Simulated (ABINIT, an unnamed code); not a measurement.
# Quasiparticle gap of InF3 (R-3c) in ABINIT

Aim: the G0W0 gap of InF3 (R-3c) on LDA, step by step.

Main program and level: ABINIT 10.8.3; LDA and many-body steps on it, plane waves.

This is a report of a sequence of runs, with most program output left out.

**1. The structure**

The structure is trigonal, space group R-3c (No. 167). Conventional cell: a = 5.204 Å, b = 5.204 Å, c = 14.723 Å, α = 90.00°, β = 90.00°, γ = 120.00°. In has 6 F at 2.08 Å nearest. Nearest to F lie 2 In at 2.08 Å. Farther neighbours and most contacts between anions are not listed.

The cell and positions are those that the Materials Project relaxed with its own functionals (PBE, PBE+U or r2SCAN), kept fixed.

**2. Ground state**

This step: ABINIT 10.8.3; DFT, LDA, plane waves, norm-conserving pseudopotentials.

The ground-state density comes first.

File run.abi:

```
acell 3*1.0 Angstrom
rprim 
  2.602141182914 1.502346912402 4.907506134507
  -2.602141182914 1.502346912402 4.907506134507
  0.000000000000 -3.004693824873 4.907506134486
ntypat 2
znucl 49 9
natom 8
typat 1 1 2 2 2 2 2 2
xred 
  0.500000000000 0.500000000000 0.500000000000
  -0.000000000000 0.000000000000 0.000000000000
  0.395709220000 0.750000000000 0.104290780000
  0.750000000000 0.104290780000 0.395709220000
  0.895709220000 0.604290780000 0.250000000000
  0.250000000000 0.895709220000 0.604290780000
  0.604290780000 0.250000000000 0.895709220000
  0.104290780000 0.395709220000 0.750000000000
pp_dirpath "pseudos"
pseudos "In.upf, F.upf"
ecut 36
ngkpt 6 6 6
nshiftk 1
shiftk 0 0 0
kptopt 1
chksymbreak 0
nband 42
occopt 1
tolvrs 1e-10
nstep 60
prtwf 0
optforces 0
optstress 0
indata_prefix "in"
outdata_prefix "out"
tmpdata_prefix "tmp"
```

Run with:

```sh
$ OMP_NUM_THREADS=1 mpirun -n 4 abinit run.abi > log
```

Elapsed: 4.2 min, on 4 MPI ranks of Arm Neoverse N1, shared host; peak memory 0.61 GiB; 17 min of CPU time.

This step gave:

- total energy: -7623.7782 eV
- gap: 3.997 eV
- k of the valence top: 0.5, 0.5, 0
- k of the conduction bottom: 0, 0, 0
- least direct gap: 4.029 eV

The gap is indirect, with the least direct gap 0.03 eV higher.

**3. Bands along the symmetry lines**

The cheap functional maps the bands first; the places of the edges decide which points the dearer methods must see.

Edit run.abi of step 2 so:

```diff
@@ -21,14 +21,45 @@
 ecut 36
-ngkpt 6 6 6
-nshiftk 1
-shiftk 0 0 0
-kptopt 1
-chksymbreak 0
-nband 42
-occopt 1
-tolvrs 1e-10
-nstep 60
+iscf -2
+irdden 1
+kptopt 0
+nkpt 31
+kpt 
+  0.00000000 0.00000000 0.00000000
+  0.12500000 0.12500000 0.12500000
+  0.25000000 0.25000000 0.25000000
+  0.37500000 0.37500000 0.37500000
+  0.50000000 0.50000000 0.50000000
+  0.56771382 0.43228618 0.50000000
+  0.63542764 0.36457236 0.50000000
+  0.70314146 0.29685854 0.50000000
+  0.77085528 0.22914472 0.50000000
+  0.50000000 -0.22914472 0.22914472
+  0.50000000 -0.17185854 0.17185854
+  0.50000000 -0.11457236 0.11457236
+  0.50000000 -0.05728618 0.05728618
+  0.50000000 0.00000000 0.00000000
+  0.37500000 0.00000000 0.00000000
+  0.25000000 0.00000000 0.00000000
+  0.12500000 0.00000000 0.00000000
+  0.00000000 0.00000000 0.00000000
+  0.09114309 -0.09114309 0.00000000
+  0.18228618 -0.18228618 0.00000000
+  0.27342927 -0.27342927 0.00000000
+  0.36457236 -0.36457236 -0.00000000
+  0.63542764 0.00000000 0.36457236
+  0.60157073 0.00000000 0.39842927
+  0.56771382 0.00000000 0.43228618
+  0.53385691 0.00000000 0.46614309
+  0.50000000 0.00000000 0.50000000
+  0.37500000 0.00000000 0.37500000
+  0.25000000 0.00000000 0.25000000
+  0.12500000 0.00000000 0.12500000
+  0.00000000 0.00000000 0.00000000
+istwfk *1
+nband 41
+nbdbuf 2
+tolwfr 1e-08
+nstep 40
 prtwf 0
-optforces 0
-optstress 0
+prtvol 0
 indata_prefix "in"
```

Elapsed: 2.3 min, on 4 MPI ranks; peak memory 0.49 GiB; 9.1 min of CPU time.

Numbers from this step:

```
gap                        : 3.997 eV
k of the valence top       : 0.5, 0, 0.5
k of the conduction bottom : 0, 0, 0
least direct gap           : 4.029 eV
```

The gap is 3.997 eV, as in the run before at this level.

The electronic bands at the labelled points (eV, zero at the top of the highest filled band):

| point | band 31 | band 32 | band 33 | band 34 | band 35 | band 36 | band 37 | band 38 |
| --- | --- | --- | --- | --- | --- | --- | --- | --- |
| Γ | -0.18 | -0.18 | -0.03 | -0.03 | 4.00 | 9.40 | 10.41 | 11.50 |
| halfway | -0.18 | -0.18 | -0.05 | -0.05 | 4.76 | 8.20 | 11.13 | 11.78 |
| T | -0.12 | -0.12 | -0.12 | -0.12 | 6.41 | 6.41 | 11.70 | 11.70 |
| halfway | -0.21 | -0.21 | -0.14 | -0.14 | 6.77 | 6.77 | 10.66 | 10.66 |
| H2 | -0.18 | -0.18 | -0.09 | -0.09 | 7.08 | 7.08 | 10.03 | 10.03 |
| jump to H0 | -0.18 | -0.18 | -0.09 | -0.09 | 7.08 | 7.08 | 10.03 | 10.03 |
| halfway | -0.26 | -0.26 | -0.10 | -0.10 | 6.79 | 6.79 | 10.54 | 10.54 |
| L | -0.26 | -0.26 | -0.13 | -0.13 | 6.60 | 6.60 | 11.01 | 11.01 |
| halfway | -0.28 | -0.27 | -0.11 | -0.05 | 4.87 | 8.38 | 10.94 | 11.02 |
| Γ | -0.18 | -0.18 | -0.03 | -0.03 | 4.00 | 9.40 | 10.41 | 11.50 |
| halfway | -0.23 | -0.19 | -0.16 | -0.03 | 5.18 | 8.19 | 10.45 | 11.31 |
| S0 | -0.22 | -0.18 | -0.14 | -0.03 | 6.84 | 7.22 | 9.89 | 10.62 |
| jump to S2 | -0.22 | -0.18 | -0.14 | -0.03 | 6.84 | 7.22 | 9.89 | 10.62 |
| halfway | -0.21 | -0.19 | -0.16 | -0.01 | 6.60 | 7.81 | 9.70 | 10.49 |
| F | -0.25 | -0.20 | -0.15 | 0.00 | 6.52 | 8.07 | 9.59 | 10.48 |
| halfway | -0.27 | -0.16 | -0.14 | -0.09 | 5.09 | 8.51 | 10.53 | 10.73 |
| Γ | -0.18 | -0.18 | -0.03 | -0.03 | 4.00 | 9.40 | 10.41 | 11.50 |

**4. Empty states on the mesh, 2×2×2 mesh, 243 bands**

The sums over transitions need many empty states on a uniform mesh; this step solves for them.

File run.abi:

```
acell 3*1.0 Angstrom
rprim 
  2.602141182914 1.502346912402 4.907506134507
  -2.602141182914 1.502346912402 4.907506134507
  0.000000000000 -3.004693824873 4.907506134486
ntypat 2
znucl 49 9
natom 8
typat 1 1 2 2 2 2 2 2
xred 
  0.500000000000 0.500000000000 0.500000000000
  -0.000000000000 0.000000000000 0.000000000000
  0.395709220000 0.750000000000 0.104290780000
  0.750000000000 0.104290780000 0.395709220000
  0.895709220000 0.604290780000 0.250000000000
  0.250000000000 0.895709220000 0.604290780000
  0.604290780000 0.250000000000 0.895709220000
  0.104290780000 0.395709220000 0.750000000000
pp_dirpath "pseudos"
pseudos "In.upf, F.upf"
ecut 36
ngkpt 2 2 2
nshiftk 1
shiftk 0 0 0
kptopt 1
chksymbreak 0
iscf -2
irdden 1
istwfk *1
nband 243
nbdbuf 22
tolwfr 1e-09
nstep 60
prtvol 0
indata_prefix "in"
outdata_prefix "out"
tmpdata_prefix "tmp"
```

The job ended after 3 min (4 MPI ranks; peak memory 0.55 GiB).

Numbers from this step:

| Item | Value |
| --- | --- |
| gap | 3.997 eV |
| k of the valence top | 0.5, 0.5, 0 |
| k of the conduction bottom | 0, 0, 0 |
| least direct gap | 4.029 eV |
| k points computed | 4 |
| lowest point of the top converged band, above the valence top | 78.8983 eV |

On this mesh the gap is 3.997 eV.

**5. Screening, 2×2×2 mesh, 221 bands, screening to 176.9 eV**

The RPA dielectric matrix is built and inverted for each q.

This step: RPA screening on LDA, plane waves, norm-conserving pseudopotentials.

Edit run.abi of step 4 so:

```diff
@@ -26,10 +26,11 @@
 chksymbreak 0
-iscf -2
-irdden 1
 istwfk *1
-nband 243
-nbdbuf 22
-tolwfr 1e-09
-nstep 60
-prtvol 0
+occopt 1
+irdwfk 1
+optdriver 3
+nband 221
+ecuteps 6.5
+inclvkb 2
+awtr 1
+symchi 1
 indata_prefix "in"
```

Wall time 3.6 min (4 MPI ranks); peak memory 2.9 GiB; 14 min of CPU time.

This step gave:

```
ε∞ with local fields, on this mesh, along the program's q direction : 2.464
the same without local fields                                       : 2.638
plasma frequency                                                    : 28.54 eV
plane waves in the screening matrix                                 : 605
```

Local fields lower ε∞ by 7 %. On a Γ-centred mesh this coarse the value itself is usually too large, while a short band sum pulls it down.

**6. Self-energy, 2×2×2 mesh, 221 bands, screening to 176.9 eV**

The self-energy is evaluated for the states that the input lists, and the levels follow from it, in one-shot runs by the linearised quasiparticle equation.

This step: G0W0 on LDA, plane waves, norm-conserving pseudopotentials.

Edit run.abi of step 5 so:

```diff
@@ -29,8 +29,17 @@
 irdwfk 1
-optdriver 3
+optdriver 4
 nband 221
+gwcalctyp 0
+ecutsigx 36
+symsigma 1
+nkptgw 2
+kptgw 
+  0.5000000000 0.5000000000 0.0000000000
+  0.0000000000 0.0000000000 0.0000000000
+bdgw 
+  33 36
+  33 36
 ecuteps 6.5
-inclvkb 2
-awtr 1
-symchi 1
+irdscr 1
+ppmodel 1
 indata_prefix "in"
```

The job ended after 75 s (4 MPI ranks; peak memory 2.4 GiB; 5 min of CPU time).

Numbers from this step:

| Item | Value |
| --- | --- |
| G0W0 gap on the points computed | 6.657 eV |
| starting gap on the mesh | 3.997 eV |
| k of the valence top | 0.5, 0.5, 0 |
| k of the conduction bottom | 0, 0, 0 |
| Z at the valence top | 0.808 |
| Z at the conduction bottom | 0.867 |
| least direct G0W0 gap on the computed points | 7.035 eV |

The gap on the mesh goes from 4.00 eV to 6.66 eV, a correction of +2.66 eV.

Limits: finite bands, cutoff and mesh; exchange with frozen shells missing; no spin-orbit coupling; coarse k mesh. v1 is the top filled band, c1 the lowest empty one. Levels before and after the correction, in eV, zero at the valence-band top of each column:

|  | conduction bottom | valence top |
| --- | --- | --- |
| Kohn-Sham | 4.00 | 0.00 |
| G0W0 | 6.66 | 0.00 |

```csv
,level,energy (eV)
Kohn-Sham,(0.5 0.5 0) v2,-0.151
Kohn-Sham,(0.5 0.5 0) v1,0.000
Kohn-Sham,(0.5 0.5 0) c1,6.523
Kohn-Sham,(0.5 0.5 0) c2,8.070
Kohn-Sham,Γ v2-v1,-0.032
Kohn-Sham,Γ c1,3.997
Kohn-Sham,Γ c2,9.402
G0W0,(0.5 0.5 0) v2,0.000
G0W0,(0.5 0.5 0) v1,-0.286
G0W0,(0.5 0.5 0) c1,9.619
G0W0,(0.5 0.5 0) c2,11.408
G0W0,Γ v2-v1,-0.378
G0W0,Γ c1,6.657
G0W0,Γ c2,12.934
```

**7. Where the time went**

Times are wall times on 4 MPI ranks of Arm Neoverse N1, shared host, good to a factor of about two.

| step | time | share | memory (GiB) |
| --- | --- | --- | --- |
| ground state | 4.2 min | 29 % | 0.61 |
| bands along the symmetry lines | 2.3 min | 16 % | 0.49 |
| empty states on the mesh | 3 min | 21 % | 0.55 |
| screening | 3.6 min | 25 % | 2.9 |
| self-energy | 75 s | 9 % | 2.4 |

**8. Results**

- LDA gap: 4.00 eV, indirect (only 32 meV under the direct gap)
- G0W0 gap on the mesh: 6.66 eV
- GW settings: 2×2×2 mesh, 221 bands, screening to 176.9 eV, Godby-Needs plasmon pole
- known limits: not at the basis limit; exchange with frozen shells missing; no spin-orbit coupling; coarse k mesh

What this shows: G0W0 moves the gap on the mesh from 4.00 eV to 6.66 eV (+2.66 eV), with Z of 0.81 and 0.87 at the edges. Local fields lower the RPA ε∞ on this mesh from 2.64 to 2.46; a Γ-centred mesh this coarse tends to raise both, most where the direct gap is narrow, while a short band sum lowers them. Only 2 of the mesh's irreducible points were corrected, so a valley elsewhere could overtake. Bands and cutoff are finite, so the gap is not at the basis limit. The miss can reach some tenths of an eV and take either sign; the mesh is an error of its own. In the G0W0 run levels were corrected at 2 k points alone, so a gap called «on the mesh» is the least over those, and an edge elsewhere would be missed. The 2×2×2 mesh is coarse for this cell, which bears on the long-range parts of exchange and screening. The norm-conserving file of at least one element keeps a d shell over frozen s and p shells of the same row. Exchange with those shells is missing from the self-energy, an error of 0.3 to 0.9 eV in cases checked, whose sign depends on which edge lies on those atoms. The many-body steps are scalar-relativistic: spin-orbit coupling is not in them.

[Paths, hosts, dates, memory and timing lines, banners, echoed tables and standing remarks are left out of the program output.]

[Logs are printed without paths, hosts, clocks, repeated set-up lines and the standing remarks that a program may print on its own settings, such as how far it seeks lower states.]

[Runs of the session that timed out or met a known fault of the program may be left out.]

[Hosts, paths, dates, database ids (printed as entryN), source tags and the programs' standing remarks are cut or masked in the printed files.]

[G0W0 gaps are taken among the corrected bands and points alone; a level outside them can change the order at an edge.]

[Where the unnamed code stands beside ABINIT at settings called matched, ABINIT's density can come from a denser mesh and the files from another edition; pairs whose starting gaps differed by over 0.03 eV were left out, so agreement reads better than it is.]
